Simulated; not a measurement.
# V_O (+2) in a 80-atom cell of Al2O3 (R-3c), part 2 of 2

One charge state (+2) of a vacancy in Al2O3 (R-3c), run in a cell of 80 host atoms with 1 O taken out.

Plane-wave PAW DFT, PBEsol; relaxation and single points of a defect supercell at fixed charge in a uniform background.

So far: Starting point; Relaxation, PBEsol.

### 3. Single point

Level of this step: plane-wave PAW DFT, PBEsol; single point of a charged defect supercell on the structure relaxed with PBEsol; PAW set soft_1.

Defect states can disperse in a cell of this size, so the energy is taken again at a 2×2×2 shifted mesh, on the relaxed structure. This run also reports how far each state near the gap is spread.

The sampling is now a 2×2×2 shifted mesh.

qp2.point/input.yaml reads:

```yaml
crystal:
  checkpoint: "../qp2.relax.run"
  host: checkpoint
total_charge: 2
basis:
  ecutwfc: 420
  xc_grid: 2
hamiltonian:
  xc: pbesol
  pseudopotentials: { kind: paw, paw: { folder: soft_1 }, xc_functional: pbe }
kpoints:
  mp_grid: { grid: [2, 2, 2], shift: [0.5, 0.5, 0.5] }
scf:
  occupations: { method: fermi_dirac, width: 0.01 }
  max_iter: 100
output:
  forces: true
  eigenvalues: true
  charged_corrections:
    epsilon: [3.29, 3.29, 3.26]
    static_epsilon: [9.66, 9.66, 11.75]
    defect_position: [0.625, 0.277916, 0.472084]
  eigenstates: { localisation: true }
  populations: true
  band_densities: [{ bands: [v1, v1] }, { bands: [c1, c1] }]
  write_density: true
  write_potential: true
  volumetric_format: npy
  elf: true
checkpoint:
  read: "../qp2.relax.run"
  write: "../qp2.point.run"
  compress: false
  write_wavefunctions: false
  write_every: 100000
```

Launch:

```console
> dft run input.yaml --threads 4 --pin off --max-ram 7536MiB --backend cpu --events-out ev --progress --plain --runs-dir out
```

Numbers of over 12 decimals in the logs are rounded to 6 here.

Output:

```text
[...]
crystal.checkpoint: the structure is that of <dir>, a `relax` run, at its step 6: its result, under pbesol at a charge of 2 e; 79 atoms read, 0 with a starting moment; crystal.structure_sha256 for this input is
[...]
Crystal: 79 atoms, lattice volume = 684.717 Å³
Basis set: ecut = 420 eV, 13355 PW (Γ), exchange–correlation on 144×144×144 points (8 copies of the dense FFT grid, shifted against one another)
Bands: 267, of which v1, the nominal top of the filled ones, is band 188 counted from 1 (187 counted from 0)
Symmetry: 1 space group operations
[...]
k-points: 4 of 8 (time reversal used)
[...]
Stability of the state it starts from, as read at its close in the unpolarized treatment: not read negative (Ritz values of 1 − χ₀K, real part plus size of imaginary part, from 1.1 to 1.5, by its mixing steps under no symmetry)
[...]
iter 1 solved again at ethr=3.11e-7 eV; its pass at ethr=3.10e-3 eV (dr2=1.17e-3 eV) is discarded
[...]
SCF iter   6: F=-43286.712799 eV  HF=-43286.712799 eV  |F-HF|=1.13e-8  |Δ(HF+E_count)|=   1.17e-7  Δρ=2.11e-6  dr2=3.17e-8  ethr=2.66e-11  ⟨swp⟩=18.5  Hψ=8541  notcnv=0
SCF 1 converged in 6 iterations: F = -43286.712799 eV  dr2 = 3.17e-8
[...]
SCF converged after 6 iterations
Free energy (F): -43286.712799 eV
[...]
Internal energy: -43286.712799 eV  (E = F + TS)
E sigma→0 (E₀):  -43286.712799 eV
Fermi energy:    9.197662 eV
[...]
--- Forces (eV/Å), atoms counted from 1 ---
  atom   1  Al     0.00287909    -0.00371373     0.01063739
  atom   2  Al     0.02962809    -0.00264380     0.00499639
  [... 13 atoms left out ...]
  atom  16  O      0.00324608    -0.00949485    -0.00138591
  [... 1 atom left out ...]
  atom  18  O     -0.01122559     0.00207020    -0.00614086
  [... 22 atoms left out ...]
  atom  41  Al    -0.01411505    -0.03020366    -0.00781466
  [... 3 atoms left out ...]
  atom  45  O      0.02054694     0.00385924    -0.00713865
  [... 6 atoms left out ...]
  atom  52  Al    -0.00864782     0.01432885     0.01428589
  atom  53  Al    -0.00934179     0.01957524    -0.01321824
  [... 2 atoms left out ...]
  atom  56  O     -0.01397232    -0.01610080     0.00583073
  atom  57  O      0.00525550     0.01305038     0.00918188
  [... 21 atoms left out ...]
  atom  79  O      0.00774762    -0.00689824     0.00157838
  max |Σ_I F_I| component: 6.51e-6 eV/Å
[...]
F Makov-Payne    = n/a  (the rows are of the electrons' constant alone; dft place-levels tells what screens the charge)
[...]
--- Band table (eV) ---
[...]
[... further k-points left out ...]
--- Löwdin populations: 79 sites ---
  site symbol       q [e]
     0     Al      1.7198
     1     Al      1.7120
  [... 13 atoms left out ...]
    15      O      6.7475
  [... 1 atom left out ...]
    17      O      6.7434
  [... 22 atoms left out ...]
    40     Al      1.7121
  [... 3 atoms left out ...]
    44      O      6.7625
  [... 6 atoms left out ...]
    51     Al      1.7086
    52     Al      1.7086
  [... 2 atoms left out ...]
    55      O      6.7625
    56      O      6.7434
  [... 21 atoms left out ...]
    78      O      6.7475
  spilling = 0.007798 (of n_electrons = 376.000000)
--- Band densities, each state counted as filled ---
  window                                       electrons  max residual (eV)  cut levels
  bands: [v1, v1]                               2.000000             3.3e-9           0
  bands: [c1, c1]                               2.000000             1.7e-4           0
```

Elapsed: 61 s, on 4 threads of Arm Neoverse V1, shared host; peak memory 3.4 GiB; 4 min of CPU time.

Under PBEsol at a 2×2×2 shifted mesh the largest force component on this structure is 0.03 eV/Å.

From eigenstates.tsv, first k-point; energies on the run's zero. The participation number counts the atoms that a state is spread over, of 79; bands count from 0.

```tsv
spin	band	energy (eV)	occupation	participation	largest share on	share
both	182	7.134	2.00	34.7	O17	0.06
both	183	7.143	2.00	36.2	O27	0.06
both	184	7.185	2.00	36.6	O29	0.06
both	185	7.211	2.00	30.4	O66	0.07
both	186	7.325	2.00	42.1	O69	0.04
both	187	7.338	2.00	42.2	O68	0.04
both	188	11.055	0.00	12.3	Al2	0.16
both	189	13.937	0.00	75.1	Al2	0.02
both	190	14.762	0.00	11.7	Al2	0.19
both	191	15.224	0.00	47.8	Al2	0.06
both	192	15.370	0.00	21.1	Al52	0.10
```

Under PBEsol at the first k-point of a 2×2×2 shifted mesh, the highest filled state is spread over 42 of 79 atoms, and the lowest empty one, 3.72 eV above it, is spread over 12 of 79 atoms.

Valence electrons by atom (Löwdin), nearest atoms first, with the excess over far atoms of the same element, which can also hold differences between inequivalent host sites (the log counts sites from 0):

```tsv
atom	distance from the centre (Å)	electrons	excess
Al41	2.14	1.712	-0.016
Al2	2.15	1.712	-0.016
Al53	2.16	1.709	-0.019
Al52	2.16	1.709	-0.019
O79	2.42	6.748	-0.017
O16	2.43	6.748	-0.017
O57	2.56	6.743	-0.021
O18	2.57	6.743	-0.021
```

Smooth density of the highest filled band in the ac plane at fractional y = 0.278, through the centre, with atoms of Al and O within 0.45 Å of it.

Ten steps, logarithmic in the rise over the least value, from '_' (0.000 Å⁻³) to '@' (0.060 Å⁻³), each cell a mean:
```
__..++@@@@==..__..--##%%**--..__::##@@**::__..::**%%%%++::
____::**%%**--..__..--++==--..__..--####==::....--++++==::
____..::====--::____....::..______..--====::..____..::..__
..::............______________....____........____________
::----::..________________....::::::..________________....
..--====::________________....::----::____________........
____--==--..____________________..----..____________..____
____..::--::______________________..::..__________________
________............________________....____....__________
..::::..______..--==--..__________________..::----..______
..==++++--..__..--++**==..__________________::++**++::____
__--##%%**::____..==****--__________________..==####==::__
____==%%%%::____..--++**==::__________________::++**++::__
____::**%%**--..__..--====::____________________::----::__
______::++++--::____........______________________....____
....____..::::..______________..__________________________
..::::..____________________..::::..______________________
..::::::..__________....______..::::..____________..______
____..::..______________________..::::..__________....____
______......________________________....______________..__
______________......______________________..::::..________
__......______..--==--..______..::....____..--====--..____
..--====::____..--**##++::____::==++--..__..--**%%##==..__
__--**%%++::____::**@@%%++::__::++%%##::____..++@@@@##==..
```
Columns run along a (10.3 Å), rows up along c (10.3 Å). Atoms in or near the plane, at fractional coordinates: Al at (0.32, 0.32), O at (0.12, 0.47), Al at (0.32, 0.82), O at (0.38, 0.53), O at (0.13, 0.97), Al at (0.85, 0.30), O at (0.87, 0.03), Al at (0.82, 0.83), O at (0.87, 0.52), O at (0.62, 0.97).

Smooth density of the lowest empty band in the ac plane at fractional y = 0.278, through the centre, with atoms of Al and O within 0.45 Å of it.

Ten steps, logarithmic in the rise over the least value, from '_' (0.00 Å⁻³) to '@' (0.17 Å⁻³), each cell a mean:
```
______....____________..__________::::..__________________
________....________________________::..__________________
__________________________________________________________
__________________________________________________________
__________________________________________________________
______________________________....________________________
______________________________..::::..____________________
__________________________..::::::::..____________________
__________....________..::==++++**++++--..________________
__________..::..__..::..--++######%%##**==..______::....__
__________..::--::::++==--**%%%%@@@@@@%%##==::==::::--::..
....::----....----::**##++++%%@@@@@@@@@@%%**--++**------::
....--====--..::::::::++++--##%%@@@@@@@@@@%%**--**++..::::
..__..::::::........__..::..==##%%@@@@@@@@@@%%**::--::__..
__________________..________..==**##%%@@@@@@@@%%++....____
______________________________..::++**##%%%%%%%%**::______
______________________________::::..--++****####++::______
________________________________::::__..--====++==..______
____________________________....____..____..::::..________
______________________________....________________________
__________________________________..______________________
__________________________________________________________
__________________________________________________________
____....__________________________::::____________________
```
Columns run along a (10.3 Å), rows up along c (10.3 Å). Atoms in or near the plane, at fractional coordinates: Al at (0.32, 0.32), O at (0.12, 0.47), Al at (0.32, 0.82), O at (0.38, 0.53), O at (0.13, 0.97), Al at (0.85, 0.30), O at (0.87, 0.03), Al at (0.82, 0.83), O at (0.87, 0.52), O at (0.62, 0.97).

ELF in the ac plane at fractional y = 0.278, through the centre, with atoms of Al and O within 0.45 Å of it. It is the smooth field of the valence electrons, not physical close to the nuclei.

Ten even steps from '_' (0.01) to '@' (0.84), each cell a mean:
```
::##%%++++@@##::--%%@@@@@@**::==%%##==%%%%==::**@@@@@@%%--
..--##%%%%@@@@**::==%%@@%%++::..++%%%%%%@@%%--::##%%%%**--
____::++%%@@@@##::__--====::..__..--##@@@@@@==__..----::..
----....::++**++..______....::::::....--++++::________..::
**##**--____....________..::==**##++..____....________..--
**%%@@%%==________..::--::::==##@@@@**::________..::::::--
--##@@@@##::________..----::::++%%@@@@++..________..::::..
..::**%%##::__________..::::..::++%%%%++..__________......
__....::::....::--::..____......::==++--..::--::..________
::==++==::..::++%%%%**--..________..::....==##%%**--..____
++%%@@@@##--..++%%@@@@%%++::____________::++%%@@@@%%++::..
++@@%%##@@##--::##@@%%@@@@**--..________..--##@@@@@@@@++..
::##%%++++@@##::--%%@@@@@@##==..__________::++%%@@@@@@##--
..--##%%%%@@@@++..==%%%%##++::..__________..::++%%@@%%**::
____::++%%@@@@##..__::==--..__....__________....--====--..
----::..::==++==..______....::----::________..________....
**####==..__....________..::++####**--______........____--
++%%@@%%++..______..::--::::==##@@@@**::______..::----::::
--**@@@@%%--________..::--::..==%%@@%%==..________::----::
..::++%%%%==..__________....__..--**##==..__________......
__....::--::..::::::____________..::::....::----..________
::======::__..++####++::____..--++++--....==##%%##==..____
==%%@@@@##--..++%%@@@@%%==..--##@@@@@@++..--##@@@@@@**::..
==%%%%%%@@##--::##@@@@@@%%--::##@@%%%%@@++::++%%@@@@@@**::
```
Columns run along a (10.3 Å), rows up along c (10.3 Å). Atoms in or near the plane, at fractional coordinates: Al at (0.32, 0.32), O at (0.12, 0.47), Al at (0.32, 0.82), O at (0.38, 0.53), O at (0.13, 0.97), Al at (0.85, 0.30), O at (0.87, 0.03), Al at (0.82, 0.83), O at (0.87, 0.52), O at (0.62, 0.97).

From the caveats of place-levels on the PBEsol run of this state at a 2×2×2 shifted mesh, each cut to its opening words:

- charge +2: it parts from the run that its charge is read beside by 2 carriers, of which the mean alone is read, by its potential at epsilon [3.29, 3.29, 3.26], taken for [...]
- charge +2: its displacements don't fall off away from the defect: farther atoms stand 0.016 Å off the host's places

### 4. Results

```yaml
charge: +2
total_moment: none, the run has no spin polarisation
energy_gained_in_the_first_finished_relaxation_of_this_state_as_set_up: 4.59 eV, from the randomly displaced start
largest_displacement_from_the_ideal_sites: 0.29 Å
atoms_nearest_to_the_centre: Al 2.14, Al 2.15, Al 2.16, Al 2.16, O 2.42, O 2.43 Å
correction_by_place_levels_image_charge_and_alignment_pbesol: 0.60 eV
highest_filled_state_at_the_first_k_point: spread over 42 of 79 atoms
lowest_empty_state_at_the_first_k_point: 3.72 eV above it, spread over 12 of 79 atoms
```

In words: At charge +2 the cell relaxes by 4.59 eV from its start (a figure that depends in part on that start) in its first finished relaxation; after the last one (PBEsol) atoms stand up to 0.29 Å from the ideal sites; at the first k-point the highest filled state is spread over 42 of 79 atoms and the lowest empty one lies 3.72 eV above it. place-levels (PBEsol) holds charge +2 at 0 μB, and puts (+2/+1) at 2.34 eV above the valence top, with a gap of 6.04 eV. The energy fell by 4.590 eV from the randomly displaced start; against the sites as typed, Al41 ends farthest off, by 0.29 Å, once the mean shift is taken out. Against a neutral run at the same places, place-levels reads the difference in charge as narrow (1.11 Å where it is widest against the cell, wide from 1.36 Å); the carrier so read can be that of either run. Limits: PBEsol makes the gap too small and tends to spread out bound carriers.

[Logs are printed without paths, hosts, clocks, repeated set-up lines and the standing remarks that a program may print on its own settings, such as how far it seeks lower states.]

[Hosts, paths, dates, database ids (printed as entryN), source tags and the programs' standing remarks are cut or masked in the printed files.]

[A defect's name tells the site on which it was built; relaxed atoms can leave that site.]

[For some hosts the program warned that the k-mesh of the response run may be too coarse for force constants and the static dielectric constant; such warnings are not shown here.]
